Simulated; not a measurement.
# GaN (F-43m): G0W0 under other settings

Aim: change settings of a G0W0 run on GaN (F-43m) and see what moves.

Calculated with an electronic-structure code; G0W0 on PBE, plane waves, PAW; PAW set soft_1.

## (1) Set-up

It takes space group F-43m (No. 216, cubic). Conventional cell: a = 4.507 Å, b = 4.507 Å, c = 4.507 Å, α = 90.00°, β = 90.00°, γ = 90.00°. Nearest to Ga lie 4 N at 1.95 Å. N has 4 Ga at 1.95 Å nearest. Farther neighbours and most contacts between anions are not listed.

As a file:

```
Ga N
1.0
     0.00000    2.25350    2.25350
     2.25350    0.00000    2.25350
     2.25350    2.25350    0.00000
Ga N
1 1
Direct
  0.00000 0.00000 0.00000
  0.75000 0.75000 0.75000
```

The cell and positions are those that the Materials Project relaxed with its own functionals (PBE, PBE+U or r2SCAN), kept fixed. This is not the form that GaN usually takes at ambient conditions.

## (2) The base run: 4×4×4 mesh, 68 empty bands, screening to 120 eV, PAW set soft_1 files

Now the one-shot GW correction: screening in the RPA, then the self-energy of the levels asked for. This step takes PAW set soft_1 files.

input.yaml reads:

```yaml
crystal:
  lattice:
    - [0.0, 2.2535006075, 2.2535006075]
    - [2.2535006075, 0.0, 2.2535006075]
    - [2.2535006075, 2.2535006075, 0.0]
  atoms:
    - { symbol: Ga, position: [0.0, 0.0, 0.0] }
    - { symbol: "N", position: [0.75, 0.75, 0.75] }
kpoints:
  mp_grid: { grid: [4, 4, 4] }
hamiltonian:
  xc: pbe
  pseudopotentials: { kind: paw, paw: { folder: soft_1 } }
scf:
  occupations: { method: fixed }
gw:
  n_empty_bands: 68
  ecut_chi: 120
  qp_bands: [v2, c2]
  qp_kpoints: band_edges
  screening: { model: contour_deformation }
```

Command:

```console
dft run input.yaml --threads 3 --pin off --max-ram 92160MiB --backend cuda --events-out ev --progress --plain --runs-dir out --devices 1 --max-vram 13GiB
```

Numbers of over 12 decimals in the logs are rounded to 6 here.

Log:

```text
GPUs: using 1 of 1 available (devices: 1).
Engine: dft, x86_64-unknown-linux-gnu
Pseudopotentials: kind: paw
Pseudopotential: Ga, paw, valence charge 13, recommended cutoff 420 eV (normal), soft_1/Ga.paw
Pseudopotential: N, paw, valence charge 5, recommended cutoff 420 eV (normal), soft_1/N.paw
Functional definition: PBE
  parameter kappa = 0.804
  parameter beta = 0.066725
  exchange = pbe_x(kappa = kappa, mu = beta*pi^2/3)
  correlation = pbe_c(beta = beta)
device memory: the entry about to start is reckoned to put 0.7 GiB on a device that reports 60.2 GiB free (of which the cap on the GPU budget leaves the run 13.0 GiB)
GPU FFT provider: cuFFT
GPU libraries: cuBLAS 13.8.2, cuFFT 12.4.0, cuSOLVER 12.3.4
Crystal: 2 atoms, lattice volume = 22.888 Å³
Basis set: ecut = 420 eV, 459 PW (Γ)
Bands: 13, of which v1, the nominal top of the filled ones, is band 9 counted from 1 (8 counted from 0)
Symmetry: 24 space group operations
Space group: F-43m (ITA 216), of the structure as read, at distance tolerance 2.8e-5 Å
k-points: 8 of 64 (time reversal used)
Non-local potential: Ga, projectors of the file, l = 0: 2, l = 1: 2, l = 2: 3, l = 3: 1
Non-local potential: N, projectors of the file, l = 0: 2, l = 1: 2, l = 2: 1
PAW form: soft (Blöchl's): semilocal exchange-correlation on the pseudo side does not see the compensation charge
PAW one-centre angular grid: Ga, 590 points (default); XC on 64 Gauss nodes
PAW one-centre angular grid: N, 110 points (default); XC on 64 Gauss nodes
Initial density: superposition of atomic densities (chi_scale 0.1, normalization cell, long waves kept (reshape's long-wave potential 0.00 eV rms))
Initial wavefunctions: pseudopotential atomic-orbital guess
GPU buffer pool allocated for 13824 grid points (all kernels)
GPU transforms: local potential and band sums: pruned to the plane-wave sphere, on 24×24×24
Functional: x = pbe(κ = 0.804, μ = 0.219515), c = pbe(β = 0.066725)
SCF iter   1: F=—  HF=-4168.548466 eV  |F-HF|=—  |Δ(HF+E_count)|=         —  Δρ=1.13e-1  dr2=2.60e0  ethr=3.10e-3  ⟨swp⟩=3.9  Hψ=459  notcnv=0  defer=10
preconditioner: auto → none  [insulator: Δε(μ)=2.563 eV  Ē_g=19.124 eV  n_scr=8 (ndim 8)  ℏωp=32.9 eV  f_vac=0.000  ε∞_Penn≈4.0]
SCF iter   2: F=—  HF=-4167.964377 eV  |F-HF|=—  |Δ(HF+E_count)|=   5.84e-1  Δρ=6.16e-2  dr2=5.23e-1  ethr=3.10e-3  ⟨swp⟩=2.2  Hψ=268  notcnv=0  defer=3
SCF iter   3: F=—  HF=-4167.844112 eV  |F-HF|=—  |Δ(HF+E_count)|=   1.20e-1  Δρ=2.04e-2  dr2=4.63e-2  ethr=2.91e-3  ⟨swp⟩=2.1  Hψ=157  notcnv=0  defer=14
SCF iter   4: F=—  HF=-4167.842391 eV  |F-HF|=—  |Δ(HF+E_count)|=   1.72e-3  Δρ=8.01e-3  dr2=6.60e-3  ethr=2.57e-4  ⟨swp⟩=2.1  Hψ=226  notcnv=0  defer=14
[...]
E_nonlocal   = -54.666308
  E_hartree    = 895.159389
  E_xc         = -122.305673
  E_vxc        = -130.929507  (∫ρ·V_xc dr)
  E_paw        = -2124.780437  (= ΣΔE_a)
  E_vpaw       = -436.399387  (= ΣTr[D̂ρ^β])
  E_aug_tail   = 0.000819  (compensation charges beyond the density's cutoff)
  E_ewald      = -1587.434954
  E_smearing   = -0.000000  (= −TS)
  E_closure    = 0.000000  (closes the sum)
  Σ components = -4167.839548   (vs F -4167.839548, Δ=0.00e0)
--- Band table (eV; the first three rows and the last of 8) ---
  k-point 0: bands = [... 5 lower, -3.5322, 9.6857, 9.6857, 9.6857, 11.3846, 19.9610, 19.9610, 19.9610]
  k-point 1: bands = [... 5 lower, -3.4707, 5.8147, 9.1633, 9.1633, 13.7261, 18.4453, 20.4170, 20.4170]
  k-point 2: bands = [... 5 lower, -2.2513, 2.6283, 8.7146, 8.7146, 14.2947, 18.3992, 20.0117, 20.0117]
  k-point 7: bands = [... 5 lower, -1.5311, 3.9696, 5.9799, 6.0327, 15.8832, 18.0580, 19.9179, 20.7819]
--- G₀W₀: contour deformation, 6 samples at zero and on the imaginary axis and 2 off it, 64 q-points, 68 empty bands' worth ---
  eigenvalues of the whole cell's RPA ε∞ on this k-mesh (on a slab, of 1 + 4πα/V) = 9.8303, 9.8303, 9.8303; static W/v taken at q = 0 is 0.101726
  bands read: the sum over 77 bands ends inside a degenerate multiplet in 2 slots, whose members it reads at an even weight; the widest, k=3: bands 77 to 78 (counted from 1) at 1/2 each
  gw.qp_kpoints: band_edges: 6 of 8 stored k-points solved, in 1 pass; an edge of the gap read off the rows below is read off those points alone
    valence top: of the k-points left out ik 4 came nearest to being solved in a further pass, in band 9 (counted from 1, as in the quasiparticle table): it holds the edge there only if its correction is more favourable than any solved in that band by at least 1.914 eV; those differ by 0.222 eV
    conduction bottom: of the k-points left out ik 4 came nearest to being solved in a further pass, in band 10 (counted from 1, as in the quasiparticle table): it holds the edge there only if its correction is more favourable than any solved in that band by at least 3.265 eV; those differ by 0.709 eV
    ik  band        ε_KS         Σx   Σc(E_QP)       V_xc       Z   E_QP_lin       E_QP  E_QP is
     0     8      9.6857   -24.0805     3.3777   -20.2585  0.7490     9.2357     9.2415  root
     0     9      9.6857   -24.0805     3.3777   -20.2585  0.7490     9.2357     9.2415  root
     0    10     11.3846   -11.1364    -4.0462   -15.7121  0.7788    11.9222    11.9141  root
     0    11     19.9610    -7.8245    -5.4472   -13.9022  0.7767    20.6058    20.5915  root
     1     8      9.1633   -23.4705     3.4523   -19.5260  0.7479     8.6637     8.6711  root
     1     9      9.1633   -23.4705     3.4523   -19.5260  0.7479     8.6637     8.6711  root
     1    10     13.7261   -10.7674    -4.4642   -15.8737  0.7733    14.3816    14.3683  root
     1    11     18.4453    -8.6996    -5.4387   -14.8300  0.7594    19.1550    19.1370  root
[...]
6     8      6.9742   -21.2968     3.8435   -16.7873  0.7372     6.2920     6.3083  root
     6     9      6.9742   -21.2968     3.8435   -16.7873  0.7372     6.2920     6.3083  root
     6    10     13.0010    -8.5485    -4.1183   -12.8062  0.7952    13.1408    13.1403  root
     6    11     16.3199    -9.7970    -4.8884   -15.3440  0.7854    16.9931    16.9784  root
[key lines of the parts left out:]
SCF converged after 7 iterations
Free energy (F): -4167.839548 eV
Fermi energy:    9.685740 eV
```

Run time: 8.9 s. Hardware: 1 × NVIDIA H100 80GB HBM3 (shared by 6 runs) with 3 threads of AMD EPYC 7R13 (Zen 3), shared host; peak memory 0.98 GiB.

This step gave:

```
bands summed                                 : 77
RPA ε∞ on this mesh (eigenvalues)            : 9.830, 9.830, 9.830
plane waves in the screening matrix          : 65
q-points in the mesh                         : 64
G0W0 gap on the mesh                         : 2.673 eV
k of the valence top                         : 0, 0, 0
k of the conduction bottom                   : 0, 0, 0
starting gap on the mesh                     : 1.699 eV
Z at the valence top                         : 0.7490
Z at the conduction bottom                   : 0.7788
least direct G0W0 gap on the computed points : 2.673 eV
```

The gap on the mesh goes from 1.70 eV to 2.67 eV, a correction of +0.97 eV. Between the two edge states, bare exchange in place of the xc potential would open the gap by 8.40 eV, and correlation takes back 7.42 eV.

## (3) Variant: wider window of levels

input.yaml, as its differences from that of step 2:

```diff
@@ -16,6 +16,6 @@
 gw:
-  n_empty_bands: 68
-  ecut_chi: 120
-  qp_bands: [v2, c2]
-  qp_kpoints: band_edges
+  n_empty_bands: 51
+  ecut_chi: 100
+  qp_bands: [v6, c6]
+  qp_kpoints: [[0, 0, 0]]
   screening: { model: contour_deformation }
```

Log:

```text
GPUs: using 1 of 1 available (devices: 1).
[...]
GPU FFT provider: cuFFT
GPU libraries: cuBLAS 13.8.2, cuFFT 12.4.0, cuSOLVER 12.3.4
Crystal: 2 atoms, lattice volume = 22.888 Å³
Basis set: ecut = 420 eV, 459 PW (Γ)
Bands: 13, of which v1, the nominal top of the filled ones, is band 9 counted from 1 (8 counted from 0)
[... 1 set-up line as in the run before ...]
[...]
k-points: 8 of 64 (time reversal used)
[...]
GPU buffer pool allocated for 13824 grid points (all kernels)
[...]
SCF iter   1: F=—  HF=-4168.548466 eV  |F-HF|=—  |Δ(HF+E_count)|=         —  Δρ=1.13e-1  dr2=2.60e0  ethr=3.10e-3  ⟨swp⟩=3.9  Hψ=459  notcnv=0  defer=10
[...]
SCF iter   7: F=-4167.839548 eV  HF=-4167.839548 eV  |F-HF|=3.21e-8  |Δ(HF+E_count)|=   3.85e-7  Δρ=2.08e-5  dr2=4.69e-8  ethr=5.56e-10  ⟨swp⟩=3.8  Hψ=449  notcnv=0
SCF 1 converged in 7 iterations: F = -4167.839548 eV  dr2 = 4.69e-8
[...]
NSCF: frozen V_eff on 8 k-points
[...]
G₀W₀ screening: q 1/8
[... further progress lines ...]
[...]
SCF converged after 7 iterations
Free energy (F): -4167.839548 eV
[...]
Internal energy: -4167.839548 eV  (E = F + TS)
E sigma→0 (E₀):  -4167.839548 eV
Fermi energy:    9.685740 eV
[...]
--- Band table (eV; the first three rows and the last of 8) ---
  k-point 0: bands = [... 5 lower, -3.5322, 9.6857, 9.6857, 9.6857, 11.3846, 19.9610, 19.9610, 19.9610]
  k-point 1: bands = [... 5 lower, -3.4707, 5.8147, 9.1633, 9.1633, 13.7261, 18.4453, 20.4170, 20.4170]
  k-point 2: bands = [... 5 lower, -2.2513, 2.6283, 8.7146, 8.7146, 14.2947, 18.3992, 20.0117, 20.0117]
  k-point 7: bands = [... 5 lower, -1.5311, 3.9696, 5.9799, 6.0327, 15.8832, 18.0580, 19.9179, 20.7819]
[...]
0     4     -3.8464   -55.5479    10.0312   -42.2237  0.7208    -7.1380    -7.1395  root
     0     5     -3.5322   -56.9038     9.9756   -43.5135  0.7274    -6.9549    -6.9470  root
     0     6     -3.5322   -56.9038     9.9756   -43.5135  0.7274    -6.9549    -6.9470  root
     0     7      9.6857   -24.0805     3.4807   -20.2585  0.7502     9.3413     9.3445  root
     0     8      9.6857   -24.0805     3.4807   -20.2585  0.7502     9.3413     9.3445  root
     0     9      9.6857   -24.0805     3.4807   -20.2585  0.7502     9.3413     9.3445  root
     0    10     11.3846   -11.1364    -3.9662   -15.7121  0.7796    12.0053    11.9940  root
     0    11     19.9610    -7.8245    -5.3695   -13.9022  0.7763    20.6881    20.6693  root
     0    12     19.9610    -7.8245    -5.3695   -13.9022  0.7763    20.6881    20.6693  root
     0    13     19.9610    -7.8245    -5.3695   -13.9022  0.7763    20.6881    20.6693  root
     0    14     27.2493    -5.3343    -6.5434   -12.3030  0.7566    27.6803    27.6745  root
     0    15     28.4234    -4.1173    -6.4698   -10.7182  0.7423    28.5550    28.5546  root
```

Elapsed: 12 s, on 1 × NVIDIA H100 80GB HBM3 (shared by 6 runs) with 3 threads; peak memory 0.97 GiB.

Absolute levels on the run's own zero. QP, by row:

```csv
k index,band,KS (eV),Sigma_x (eV),Sigma_c (eV),Vxc (eV),Z,QP linearised (eV),QP (eV),source,doubts
0,4,-3.846,-55.55,10.03,-42.22,0.7208,-7.138,-7.139,root,
0,5,-3.532,-56.9,9.976,-43.51,0.7274,-6.955,-6.947,root,
0,6,-3.532,-56.9,9.976,-43.51,0.7274,-6.955,-6.947,root,
0,7,9.686,-24.08,3.481,-20.26,0.7502,9.341,9.345,root,
0,8,9.686,-24.08,3.481,-20.26,0.7502,9.341,9.345,root,
0,9,9.686,-24.08,3.481,-20.26,0.7502,9.341,9.345,root,
0,10,11.38,-11.14,-3.966,-15.71,0.7796,12.01,11.99,root,
0,11,19.96,-7.824,-5.37,-13.9,0.7763,20.69,20.67,root,
0,12,19.96,-7.824,-5.37,-13.9,0.7763,20.69,20.67,root,
0,13,19.96,-7.824,-5.37,-13.9,0.7763,20.69,20.67,root,
0,14,27.25,-5.334,-6.543,-12.3,0.7566,27.68,27.67,root,
0,15,28.42,-4.117,-6.47,-10.72,0.7423,28.55,28.55,root,
```

Against the base:

```csv
setting,base,variant
empty bands,68,51
screening cutoff (eV),120,100
levels asked,v2 to c2,v6 to c6
points asked,band edges,"[[0, 0, 0]]"
```

## (4) Variant: accuracy level

input.yaml, as its differences from that of step 3:

```diff
@@ -18,4 +18,5 @@
   ecut_chi: 100
-  qp_bands: [v6, c6]
-  qp_kpoints: [[0, 0, 0]]
+  qp_bands: [v2, c2]
+  qp_kpoints: band_edges
   screening: { model: contour_deformation }
+accuracy: low
```

Log:

```text
settings of this run that can trade accuracy for cost: accuracy: low. Do not mix this run's numbers with those of runs without the same settings; the input reference describes each key
GPUs: using 1 of 1 available (devices: 1).
[...]
GPU FFT provider: cuFFT
GPU libraries: cuBLAS 13.8.2, cuFFT 12.4.0, cuSOLVER 12.3.4
Crystal: 2 atoms, lattice volume = 22.888 Å³
Basis set: ecut = 420 eV, 459 PW (Γ)
Bands: 13, of which v1, the nominal top of the filled ones, is band 9 counted from 1 (8 counted from 0)
[... 1 set-up line as in the run before ...]
[...]
k-points: 8 of 64 (time reversal used)
[...]
GPU buffer pool allocated for 13824 grid points (all kernels)
[...]
SCF iter   1: F=—  HF=-4168.548466 eV  |F-HF|=—  |Δ(HF+E_count)|=         —  Δρ=1.13e-1  dr2=2.60e0  ethr=3.10e-3  ⟨swp⟩=3.9  Hψ=459  notcnv=0  defer=10
[...]
SCF iter   7: F=-4167.839548 eV  HF=-4167.839548 eV  |F-HF|=3.21e-8  |Δ(HF+E_count)|=   3.85e-7  Δρ=2.08e-5  dr2=4.69e-8  ethr=5.56e-10  ⟨swp⟩=3.8  Hψ=449  notcnv=0
SCF 1 converged in 7 iterations: F = -4167.839548 eV  dr2 = 4.69e-8
[...]
G₀W₀ screening: q 1/8
[... further progress lines ...]
[...]
SCF converged after 7 iterations
Free energy (F): -4167.839548 eV
[...]
Internal energy: -4167.839548 eV  (E = F + TS)
E sigma→0 (E₀):  -4167.839548 eV
Fermi energy:    9.685740 eV
[...]
--- Band table (eV; the first three rows and the last of 8) ---
  k-point 0: bands = [... 5 lower, -3.5322, 9.6857, 9.6857, 9.6857, 11.3846, 19.9610, 19.9610, 19.9610]
  k-point 1: bands = [... 5 lower, -3.4707, 5.8147, 9.1633, 9.1633, 13.7261, 18.4453, 20.4170, 20.4170]
  k-point 2: bands = [... 5 lower, -2.2513, 2.6283, 8.7146, 8.7146, 14.2947, 18.3992, 20.0117, 20.0117]
  k-point 7: bands = [... 5 lower, -1.5311, 3.9696, 5.9799, 6.0327, 15.8832, 18.0580, 19.9179, 20.7819]
[...]
0     8      9.6857   -24.0805     3.4817   -20.2585  0.7500     9.3421     9.3454  root
     0     9      9.6857   -24.0805     3.4817   -20.2585  0.7500     9.3421     9.3454  root
     0    10     11.3846   -11.1364    -3.9661   -15.7121  0.7794    12.0057    11.9941  root
     0    11     19.9610    -7.8245    -5.3695   -13.9022  0.7755    20.6869    20.6692  root
     1     8      9.1633   -23.4705     3.5535   -19.5260  0.7489     8.7678     8.7723  root
     1     9      9.1633   -23.4705     3.5535   -19.5260  0.7489     8.7678     8.7723  root
     1    10     13.7261   -10.7674    -4.3746   -15.8737  0.7739    14.4766    14.4579  root
     1    11     18.4453    -8.6996    -5.3496   -14.8300  0.7598    19.2502    19.2261  root
[...]
6     8      6.9742   -21.2968     3.9322   -16.7873  0.7380     6.3852     6.3970  root
     6     9      6.9742   -21.2968     3.9322   -16.7873  0.7380     6.3852     6.3970  root
     6    10     13.0010    -8.5485    -4.0801   -12.8062  0.7951    13.1794    13.1786  root
     6    11     16.3199    -9.7970    -4.8089   -15.3440  0.7854    17.0777    17.0579  root
```

Wall time 8.4 s (1 × NVIDIA H100 80GB HBM3 (shared by 6 runs) with 3 threads); peak memory 0.97 GiB.

The G0W0 gap on the mesh is 2.649 eV.

Against the base:

```csv
setting,base,variant
empty bands,68,51
screening cutoff (eV),120,100
accuracy,-,low
```

```csv
quantity,variant,base
starting gap on the mesh,1.699,1.699
G0W0 gap on the mesh,2.649,2.673
least direct G0W0 gap on the computed points,2.649,2.673
Z at the valence top,0.750,0.749
Z at the conduction bottom,0.779,0.779
```

## (5) Results

```
base                   : 2.67 eV, 8.9 s
wider window of levels : direct gap at the listed points 2.65 eV, 12 s
accuracy level         : 2.65 eV, 8.4 s
```

In words: Wider window of levels: only the listed points were computed; the least direct gap there is 2.65 eV, with empty bands, screening cutoff, levels asked and points asked changed against the base. Accuracy level: the gap moves by −0.02 eV. The variant differs from the base in empty bands, screening cutoff and accuracy together, so the change can't be laid to one of them. All runs here use a coarse mesh and modest cutoffs; they test settings and are not final values. The 4×4×4 mesh is coarse for this cell (its supercell is 13 Å along the shortest edge). The RPA ε∞ on it, from the PBE start, is 9.83; such meshes misread the long-range screening, most where the gap is narrow. The many-body steps are scalar-relativistic: spin-orbit coupling is not in them.

[Paths, hosts, dates, memory and timing lines, banners, echoed tables and standing remarks are left out of the program output.]

[Logs are printed without paths, hosts, clocks, repeated set-up lines and the standing remarks that a program may print on its own settings, such as how far it seeks lower states.]

[Runs of the session that timed out or met a known fault of the program may be left out.]

[Cells called generated may have been cut or substituted from an entry of the Crystallography Open Database or the Materials Project.]

[Hosts, paths, dates, database ids (printed as entryN), source tags and the programs' standing remarks are cut or masked in the printed files.]
